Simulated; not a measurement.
# Amorphous poly(vinylidene fluoride) (as short chains C8F6H12) at 500 K (78 atoms): a short ab initio trajectory

How do the atoms of amorphous poly(vinylidene fluoride) (as short chains C8F6H12) at 500 K (78 atoms) move, and what local order do they keep?

Main program and level: unnamed code; Kohn-Sham DFT, PBE+D3(BJ), PAW (set soft_2), plane waves.

This is a report of a sequence of runs, with most program output left out.

### 1. The starting structure

The cell holds 78 atoms: 24 C, 18 F and 36 H. Its edges and angles: a = 9.169 Å, b = 9.169 Å, c = 9.169 Å, α = 90.0°, β = 90.0°, γ = 90.0°. 3 poly(vinylidene fluoride) chains of 3 units with methyl end groups placed at random, at 1.44 g/cm³; overlaps pushed apart, then 20 ps at 800 K with MMFF94 bonds, angles, torsions, charges and radii (Halgren, J. Comput. Chem. 17, 490 (1996)) in harmonic and 12-6 forms. Snapshot after 30 ps at 500 K and fixed volume.

Limits known from the start: The network of contacts between molecules at the start is that of the classical potential that made the cell. The density was typed from a rule of thumb and may lie off the real one at this temperature. Only the Γ point is sampled, in a cell whose shortest periodic width is 9 Å.

### 2. Dynamics at 500 K

A Nosé–Hoover thermostat steers the temperature while disturbing the dynamics little. The time step is 0.5 fs, short enough for the stretching of bonds to hydrogen.

input.yaml

```yaml
crystal:
  lattice:
    - [9.16861, 0.0, 0.0]
    - [0.0, 9.16861, 0.0]
    - [0.0, 0.0, 9.16861]
  atoms:
    - { symbol: C, position: [0.19551, 0.61423, 0.1719] }
    - { symbol: C, position: [0.13047, 0.461, 0.19125] }
    - { symbol: C, position: [0.22174, 0.33361, 0.19519] }
    - { symbol: F, position: [0.30285, 0.32141, 0.06092] }
    - { symbol: F, position: [0.32484, 0.34055, 0.30408] }
    - { symbol: C, position: [0.16239, 0.17628, 0.18957] }
    - { symbol: C, position: [0.0657, 0.16327, 0.32306] }
    - { symbol: F, position: [0.96491, 0.27107, 0.32363] }
[... 66 atom lines left out ...]
    - { symbol: H, position: [0.71319, 0.84233, 0.22135] }
    - { symbol: H, position: [0.62516, 0.39755, 0.20955] }
    - { symbol: H, position: [0.48689, 0.53461, 0.13527] }
    - { symbol: H, position: [0.56763, 0.56882, 0.30582] }
kpoints:
  mp_grid: { grid: [1, 1, 1] }
hamiltonian:
  xc: pbe
  dispersion: d3bj
scf:
  occupations: { method: fermi_dirac, width: 0.05 }
output:
  forces: true
md:
  timestep: 0.5
  n_steps: 200
  ensemble: nvt_nose_hoover
  temperature: 500
  initial_velocities: maxwell_boltzmann
  seed: 5327
```

Launch:

```console
$ dft run input.yaml --threads 4 --pin off --max-ram 8192MiB --backend cpu --events-out ev --progress --plain --runs-dir out
```

It took 6.7 min on 4 threads of Arm Neoverse V1, shared host; peak memory 0.83 GiB; 25 min of CPU time.

The program notes that it switched symmetry off.

The trajectory, sampled:

| time (fs) | T (K) | potential (meV/atom) | conserved (meV/atom) |
| --- | --- | --- | --- |
| 0.0 | 500 | 0.0 | 0.00 |
| 6.5 | 514 | -1.8 | 0.01 |
| 13.5 | 462 | 4.9 | 0.01 |
| 20.0 | 453 | 6.0 | -0.01 |
| 26.5 | 493 | 1.1 | 0.01 |
| 33.5 | 494 | 1.0 | 0.04 |
| 40.0 | 497 | 0.7 | 0.02 |
| 46.5 | 496 | 0.9 | -0.01 |
| 53.5 | 497 | 0.8 | -0.01 |
| 60.0 | 465 | 5.1 | 0.04 |
| 66.5 | 457 | 6.3 | 0.04 |
| 73.5 | 532 | -3.2 | 0.00 |
| 80.0 | 532 | -2.9 | 0.00 |
| 86.5 | 511 | -0.1 | 0.03 |
| 93.5 | 466 | 6.0 | 0.05 |
| 100.0 | 518 | -0.5 | -0.01 |

Mean square displacement from the first frame to the last: C 0.17 Å², F 0.24 Å², H 0.46 Å².

The mean square displacement by time lag:

| time lag (fs) | C (Å²) | F (Å²) | H (Å²) |
| --- | --- | --- | --- |
| 0.5 | 2.9e-5 | 2.0e-5 | 2.6e-4 |
| 2.5 | 7.0e-4 | 4.9e-4 | 0.00614 |
| 4.5 | 0.00216 | 0.00158 | 0.0175 |
| 6.5 | 0.00423 | 0.00322 | 0.0310 |
| 8.5 | 0.00670 | 0.00539 | 0.0445 |
| 10.5 | 0.00941 | 0.00803 | 0.0580 |
| 12.5 | 0.0122 | 0.0111 | 0.0717 |
| 14.5 | 0.0149 | 0.0146 | 0.0840 |
| 17.0 | 0.0180 | 0.0193 | 0.0943 |
| 19.0 | 0.0202 | 0.0234 | 0.0988 |
| 21.0 | 0.0223 | 0.0276 | 0.103 |
| 23.0 | 0.0245 | 0.0321 | 0.110 |
| 25.0 | 0.0267 | 0.0368 | 0.121 |
| 27.0 | 0.0292 | 0.0416 | 0.134 |
| 29.0 | 0.0319 | 0.0464 | 0.148 |
| 31.0 | 0.0348 | 0.0513 | 0.162 |
| 33.5 | 0.0389 | 0.0575 | 0.182 |
| 35.5 | 0.0425 | 0.0625 | 0.199 |
| 37.5 | 0.0461 | 0.0675 | 0.214 |
| 39.5 | 0.0499 | 0.0725 | 0.225 |
| 41.5 | 0.0537 | 0.0775 | 0.234 |
| 43.5 | 0.0575 | 0.0825 | 0.243 |
| 45.5 | 0.0614 | 0.0875 | 0.253 |
| 47.5 | 0.0653 | 0.0926 | 0.265 |
| 50.0 | 0.0703 | 0.0988 | 0.281 |

The drift taken off is the plain mean over atoms, not the centre of mass, so with hydrogen in the cell the heavy atoms' values at short lags are too large.

Over the second half of 100 fs the temperature averages 495 K with swings of 28 K r.m.s. The conserved energy stays within 0.10 meV/atom, peak to peak. From first frame to last H has the largest mean square displacement, 0.46 Å² at the end; the farthest move is 1.17 Å. The run spans 0.10 ps, too short for its means to be equilibrium values.

### 3. Local order late in the run

The g(r) is a mean over the second half; what follows it is taken at the last frame.

Density 1.44 g/cm³, 9.881 Å³ an atom.

Mean of 14 frames. Pair distribution functions g(r), in bins of 0.2 Å:

| r (Å) | total | H-H | H-C | H-F | C-C | C-F | F-F |
| --- | --- | --- | --- | --- | --- | --- | --- |
| 1.00 | 1.66 | 0.00 | 5.85 | 0.00 | 0.00 | 0.00 | 0.00 |
| 1.20 | 1.35 | 0.00 | 4.75 | 0.00 | 0.00 | 0.03 | 0.00 |
| 1.40 | 1.14 | 0.00 | 0.00 | 0.00 | 2.29 | 6.50 | 0.00 |
| 1.60 | 0.83 | 0.71 | 0.00 | 0.00 | 7.11 | 0.00 | 0.00 |
| 1.80 | 0.73 | 3.33 | 0.00 | 0.07 | 0.05 | 0.00 | 0.00 |
| 2.00 | 0.50 | 0.46 | 1.12 | 0.35 | 0.00 | 0.00 | 0.16 |
| 2.20 | 1.41 | 0.49 | 2.87 | 1.00 | 0.00 | 0.74 | 3.07 |
| 2.40 | 1.16 | 0.90 | 0.18 | 1.81 | 0.11 | 3.57 | 0.25 |
| 2.60 | 1.16 | 1.03 | 0.35 | 2.59 | 2.05 | 0.36 | 0.73 |
| 2.80 | 0.93 | 0.78 | 0.96 | 1.37 | 0.59 | 0.72 | 0.79 |
| 3.00 | 1.04 | 1.04 | 1.09 | 0.99 | 0.01 | 1.64 | 1.19 |
| 3.20 | 0.98 | 0.81 | 0.86 | 1.46 | 0.50 | 1.17 | 0.72 |
| 3.40 | 0.87 | 0.76 | 0.78 | 1.38 | 0.33 | 0.88 | 0.67 |
| 3.60 | 0.75 | 0.69 | 0.81 | 0.85 | 0.20 | 0.88 | 0.84 |
| 3.80 | 0.85 | 0.90 | 0.78 | 0.87 | 0.55 | 1.10 | 0.72 |
| 4.00 | 0.89 | 0.91 | 0.91 | 0.86 | 1.09 | 0.84 | 0.48 |
| 4.20 | 0.95 | 0.93 | 1.07 | 0.82 | 1.08 | 0.68 | 1.52 |
| 4.40 | 0.96 | 1.12 | 1.01 | 0.82 | 0.80 | 0.86 | 1.28 |

Bonds by pair of elements; cutoffs follow the first minimum of g(r), held within bounds set by covalent radii, and pairs that aren't listed don't count as bonded:

| pair A-B | cutoff (Å) | bonds | mean length (Å) | spread (Å) | shortest (Å) | B about A | A about B |
| --- | --- | --- | --- | --- | --- | --- | --- |
| H-C | 1.34 | 36 | 1.09 | 0.03 | 1.02 | 1 | 1.5 |
| C-C | 1.85 | 21 | 1.54 | 0.05 | 1.45 | 1.75 | 1.75 |
| C-F | 1.62 | 18 | 1.41 | 0.041 | 1.33 | 0.75 | 1 |

How many atoms have how many bonded neighbours:

| element | mean | 1 | 4 |
| --- | --- | --- | --- |
| C | 4 | 0 | 24 |
| F | 1 | 18 | 0 |
| H | 1 | 36 | 0 |

Bond angles (no mean is given where the spread exceeds 20°):

| angle | count | mean (°) | spread (°) |
| --- | --- | --- | --- |
| C-C-H | 54 | 109 | 5 |
| C-C-F | 36 | 108 | 4.6 |
| H-C-H | 27 | 107 | 5.8 |
| C-C-C | 18 | 117 | 4.3 |
| F-C-F | 9 | 104 | 3 |

Counting bonds as in the table, all C atoms have 4, all F atoms have 1 and all H atoms have 1 bonded neighbour. The C-C-H angle averages 109° with a spread of 5°.

### 4. Single point at the last frame

The last frame is solved again with fuller output, to read the electronic structure of a thermally displaced geometry.

input.yaml

```yaml
crystal:
  lattice:
    - [9.16861, 0.0, 0.0]
    - [0.0, 9.16861, 0.0]
    - [0.0, 0.0, 9.16861]
  atoms:
    - { symbol: C, position: [0.17547, 0.61344, 0.19065] }
    - { symbol: C, position: [0.12367, 0.45123, 0.20394] }
    - { symbol: C, position: [0.22782, 0.3301, 0.19669] }
    - { symbol: F, position: [0.31606, 0.34107, 0.07369] }
    [... 68 atom lines left out ...]
    - { symbol: H, position: [0.43599, 0.03696, 0.11207] }
    - { symbol: H, position: [0.78333, 0.84448, 0.07527] }
    - { symbol: H, position: [0.67078, 0.82787, 0.23621] }
    - { symbol: H, position: [0.68675, 0.41755, 0.26845] }
    - { symbol: H, position: [0.52034, 0.49361, 0.1817] }
    - { symbol: H, position: [0.57933, 0.58267, 0.33577] }
kpoints:
  mp_grid: { grid: [1, 1, 1] }
hamiltonian:
  xc: pbe
  dispersion: d3bj
scf:
  occupations: { method: fermi_dirac, width: 0.05 }
output:
  forces: true
  stress: true
  populations: intrinsic
  dos:
    method: { smearing: { sigma: 0.08 } }
    de: 0.1
    projected: { site_lists: { C: [C], F: [F], H: [H] } }
  eigenvalues: true
  write_density: true
  write_potential: true
  volumetric_format: npy
  elf: true
```

Run time: 6.2 s. Hardware: 4 threads; peak memory 0.8 GiB.

The program notes that the exchange-correlation potential is rough where the density is thin.

Numbers from this run:

| Property | Result |
| --- | --- |
| free energy | -21144.2857 eV |
| free energy per atom | -271.0806 eV/atom |
| SCF cycles | 9 |
| pressure | 0.02987 GPa |
| r.m.s. force component | 0.9015 eV/Å |
| longest force | 4.313 eV/Å |
| Fermi energy | 1.808 eV |
| gap (highest filled to lowest empty level) | 6.237 eV |

Length of the force by element:

| element | coordination | atoms | mean length of the force (eV/Å) | spread | least | most |
| --- | --- | --- | --- | --- | --- | --- |
| C | all | 24 | 1.96 | 0.925 | 0.640 | 4.31 |
| F | all | 18 | 1.20 | 0.581 | 0.156 | 2.86 |
| H | all | 36 | 1.00 | 0.507 | 0.336 | 2.73 |

Intrinsic-atomic-orbital charges by element:

| element | coordination | atoms | mean charge (e) | spread | least | most |
| --- | --- | --- | --- | --- | --- | --- |
| C | all | 24 | -0.0637 | 0.496 | -0.586 | 0.586 |
| F | all | 18 | -0.309 | 0.022 | -0.345 | -0.268 |
| H | all | 36 | 0.197 | 0.0141 | 0.165 | 0.223 |

Density of states as counts of states in windows of 1 eV (from the Fermi level), total and the larger projections:

| from (eV) | to (eV) | total | F p | C p | H s | C s |
| --- | --- | --- | --- | --- | --- | --- |
| -14 | -13 | 0.4 | 0.0 | 0.1 | 0.1 | 0.2 |
| -13 | -12 | 8.0 | 1.8 | 1.7 | 1.2 | 2.6 |
| -12 | -11 | 8.6 | 3.1 | 1.7 | 1.2 | 1.9 |
| -11 | -10 | 9.2 | 3.8 | 2.1 | 1.2 | 1.4 |
| -10 | -9 | 21.0 | 11.2 | 7.3 | 0.8 | 0.3 |
| -9 | -8 | 18.5 | 7.6 | 8.0 | 1.8 | 0.7 |
| -8 | -7 | 18.4 | 7.2 | 7.4 | 2.9 | 0.6 |
| -7 | -6 | 21.9 | 10.7 | 7.3 | 3.5 | 0.2 |
| -6 | -5 | 45.0 | 28.0 | 11.0 | 5.1 | 0.4 |
| -5 | -4 | 30.6 | 16.3 | 9.8 | 3.8 | 0.3 |
| -4 | -3 | 16.8 | 5.6 | 8.0 | 2.9 | 0.2 |
| -3 | -2 | 0.1 | 0.0 | 0.0 | 0.0 | 0.0 |
| -2 | 3 | 0.0 | 0.0 | 0.0 | 0.0 | 0.0 |
| 3 | 4 | 5.9 | 0.5 | 1.7 | 1.8 | 0.6 |
| 4 | 5 | 17.0 | 1.9 | 6.7 | 3.5 | 1.2 |

The curve was stored every 0.100 eV, coarse against its broadening of 0.08 eV, so these counts are rough.

Between -26 and -14 eV lie 40 more states.

The stored curve holds about 238 of the 258 electrons; the rest, give or take the few that broadening carries across the Fermi level, lie in deeper levels below its range.

The levels nearest the highest filled one (over half full), pooled over k-points and spins:

| level less the highest filled one (eV) | occupation |
| --- | --- |
| -0.747 | 2 |
| -0.592 | 2 |
| -0.333 | 2 |
| -0.293 | 2 |
| -0.182 | 2 |
| 0 | 2 |
| 6.24 | 0 |
| 6.76 | 0 |
| 7.01 | 0 |
| 7.21 | 0 |
| 7.37 | 0 |
| 7.38 | 0 |

Valence density in the ac plane at fractional y = 0.520, with atoms of C and H and F within 0.2 Å of it. It is the smooth field of the valence electrons, not physical close to the nuclei.

Ten steps, logarithmic in the rise over the least value, from '_' (0 e/Å³) to '@' (11 e/Å³), each cell a mean:
```
......__________________________..--++##**--..______
::::::..__________________________..::--::..______..
------::..__......________________________________..
======--::::::----..____________________________..::
++++++==--====++++::..__________________..::::::::--
******++++++****++::..________________..::==++====++
**++++++++****++--..__________________..::++****++++
++==--==++****==--..____________________::--++****++
--::..::--++++==::______________________..::==++**++
--..__..::----::..________________________..--++++++
--..______......________________________..::--==++==
==::..______________..__________________..::::--====
==--..____________________________________..::::--++
--::..______________________________________....::--
......______________________..::::..____________....
..........________________..--====--..______________
..::::::::....__________..::==++++==--..____..______
..::--====--::..________..--++****++==::..........__
..--==++++==::..________::==++****++==--::..::......
::--==++++==::..______..::++++++++++==--::..........
::::--====--::..________..----------------::..____..
....::::::....____________........--++**++--..______
________________________________..==%%@@%%++::______
________________________________..==%%@@@@++::______
```
Columns run along a (9.2 Å), rows up along c (9.2 Å). Atoms in or near the plane, at fractional coordinates: C at (0.92, 0.67), C at (0.06, 0.77), C at (0.22, 0.71), H at (0.83, 0.74), H at (0.30, 0.80), F at (0.75, 0.03), C at (0.62, 0.24).

ELF in the ac plane at fractional y = 0.520, with atoms of C and H and F within 0.2 Å of it. It is the smooth field of the valence electrons, not physical close to the nuclei.

Values in units of 1e-1, 13 rows by 16 columns, each cell a mean:
```
2.8 2.9 0.8 0.1 0.2 0.3 0.1 0.0 0.0 0.4 4.0 6.9 6.7 4.0 0.3 0.7
3.0 3.3 1.1 1.9 7.1 8.1 4.2 0.1 0.0 0.0 0.3 0.9 0.8 0.6 0.3 0.8
3.8 3.7 6.5 6.8 9.8 9.9 7.5 0.3 0.0 0.2 0.3 0.5 5.8 8.9 5.3 4.0
7.9 6.5 8.3 3.8 6.9 6.7 2.4 0.1 0.0 0.3 0.5 0.9 8.0 9.7 7.4 7.0
4.8 2.3 5.0 7.9 7.6 2.4 0.2 0.3 0.1 0.0 0.1 0.2 2.2 5.1 5.1 5.8
4.2 0.7 1.5 5.5 4.1 0.8 2.9 2.7 0.3 0.0 0.0 0.4 1.8 3.5 6.6 7.2
9.3 4.2 0.1 0.3 0.2 1.9 7.2 4.6 0.3 0.3 0.2 0.9 6.0 6.6 5.5 8.7
6.6 2.0 0.3 0.0 0.0 0.2 0.8 0.4 2.9 6.6 3.7 0.6 0.9 2.0 2.9 7.4
2.2 4.4 2.2 0.7 0.3 0.2 0.1 0.7 6.6 8.9 7.0 3.3 0.4 0.4 0.4 0.4
2.4 5.2 6.5 4.5 1.3 0.2 0.2 3.6 7.3 5.1 3.5 5.1 1.0 2.7 3.2 0.3
4.2 5.7 8.6 6.7 1.9 0.2 0.5 8.1 9.9 7.8 5.8 5.6 1.7 1.7 2.0 0.7
5.3 3.7 3.7 2.7 0.7 0.1 0.1 3.9 7.3 3.5 2.1 4.6 5.2 2.4 0.3 1.3
0.4 0.3 0.3 0.4 0.1 0.1 0.0 0.1 0.3 0.5 5.2 7.4 7.1 6.9 1.1 0.1
```
Columns run along a (9.2 Å), rows up along c (9.2 Å). Atoms in or near the plane, at fractional coordinates: C at (0.92, 0.67), C at (0.06, 0.77), C at (0.22, 0.71), H at (0.83, 0.74), H at (0.30, 0.80), F at (0.75, 0.03), C at (0.62, 0.24).

Mean intrinsic-atomic-orbital charges: C -0.06, F -0.31, H +0.20 e.

Local excerpt of 9 atoms (numbers count through the whole input) about C27, which bears the longest force; x, y, z are measured from there.

| atom | x | y | z | distance (Å) | bonds | intrinsic-atomic-orbital charge (e) | Fx | Fy | Fz (eV/Å) |
| --- | --- | --- | --- | --- | --- | --- | --- | --- | --- |
| C27 | 0.00 | 0.00 | 0.00 | 0.00 | 4 | -0.51 | -3.30 | -2.77 | 0.28 |
| H43 | 0.57 | 0.40 | -0.75 | 1.02 | 1 | 0.18 | 1.47 | 1.21 | -1.95 |
| H42 | 0.29 | -1.06 | 0.16 | 1.11 | 1 | 0.17 | 0.18 | 0.71 | 0.34 |
| H41 | -1.06 | -0.15 | -0.38 | 1.14 | 1 | 0.17 | 1.02 | 0.33 | -0.09 |
| C28 | -0.10 | 0.83 | 1.19 | 1.45 | 4 | -0.36 | 0.19 | 2.37 | 1.65 |
| H44 | -0.91 | 0.53 | 1.82 | 2.10 | 1 | 0.19 | -0.43 | -0.61 | 0.61 |
| H45 | -0.41 | 1.88 | 1.02 | 2.18 | 1 | 0.19 | 0.71 | -0.25 | -0.41 |
| H19 | 1.21 | -0.05 | -2.13 | 2.45 | 1 | 0.19 | 0.83 | -0.04 | -0.15 |
| C29 | 1.12 | 0.68 | 2.10 | 2.47 | 4 | 0.58 | 0.92 | 1.74 | -0.83 |

The column of bonds counts only the pairs H-C within 1.34 Å, C-C within 1.85 Å, C-F within 1.62 Å; other neighbours, such as metal atoms beside each other in a compound, aren't counted, and periodic images can show an atom twice.

### 5. A changed input

The input is spoilt on purpose; the run shows how that looks.

input.yaml

```yaml
crystal:
  lattice:
    - [9.16861, 0.0, 0.0]
    - [0.0, 9.16861, 0.0]
    - [0.0, 0.0, 9.16861]
  atoms:
    - { symbol: C, position: [0.17547, 0.61344, 0.19065], spin: 2.0 }
    - { symbol: C, position: [0.12367, 0.45123, 0.20394] }
    - { symbol: C, position: [0.22782, 0.3301, 0.19669] }
    - { symbol: F, position: [0.31606, 0.34107, 0.07369] }
    [... 68 atom lines left out ...]
    - { symbol: H, position: [0.43599, 0.03696, 0.11207] }
    - { symbol: H, position: [0.78333, 0.84448, 0.07527] }
    - { symbol: H, position: [0.67078, 0.82787, 0.23621] }
    - { symbol: H, position: [0.68675, 0.41755, 0.26845] }
    - { symbol: H, position: [0.52034, 0.49361, 0.1817] }
    - { symbol: H, position: [0.57933, 0.58267, 0.33577] }
kpoints:
  mp_grid: { grid: [1, 1, 1] }
hamiltonian:
  xc: pbe
  dispersion: d3bj
scf:
  occupations: { method: fermi_dirac, width: 0.05 }
  max_iter: 50
output:
  forces: true
```

Run time: 0.03 s. Hardware: 4 threads; peak memory 0.031 GiB.

The run ended with an error.

The program's message: “Error: inconsistent input (magnetization.spin_polarized): false but per-atom `spin:`, `per_species`, `initial_magnetization`, `magnetic_field`, or `spin_locking` is set”

The fault in the input: a moment without spin polarisation (crystal.atoms[0].spin = 2.0). The fix is to switch spin polarisation on, or take the moment out.

### 6. Summary of results

```json
{
  "mean temperature, second half": "495.5 K",
  "temperature swing, second half": "28.01 K",
  "slope of the conserved energy against time, by least squares": "0.1053 meV/atom/ps",
  "free energy per atom": "-271.0806 eV/atom",
  "pressure": "0.02987 GPa",
  "r.m.s. force component": "0.9015 eV/Å",
  "gap (highest filled to lowest empty level)": "6.237 eV",
  "wall time of the 2 DFT runs": "6.8 min"
}
```

In words: Over the second half of 100 fs the temperature averages 495 K with swings of 28 K r.m.s. The conserved energy stays within 0.10 meV/atom, peak to peak. The run spans 0.10 ps, too short for its means to be equilibrium values. Counting bonds as in the table, all C atoms have 4, all F atoms have 1 and all H atoms have 1 bonded neighbour. Between filled and empty levels lie 6.24 eV (at Γ alone); a semilocal functional tends to put such gaps too low. In a disordered cell it changes from sample to sample, and tail or defect levels can set it.

What to keep in mind: The network of contacts between molecules at the start is that of the classical potential that made the cell; DFT moved the atoms only locally, and no bond changed. The pressure of a single frame lacks the kinetic term, about 0.69 GPa here.

[Logs are printed without paths, hosts, clocks, repeated set-up lines and the standing remarks that a program may print on its own settings, such as how far it seeks lower states.]

[Hosts, paths, dates, database ids (printed as entryN), source tags and the programs' standing remarks are cut or masked in the printed files.]

[The MMFF94 radii named for the starting cell were scaled by 0.96; in molecules described by MMFF94, hydrogen bound to N, O or S took a small fixed 12-6 site in their place.]
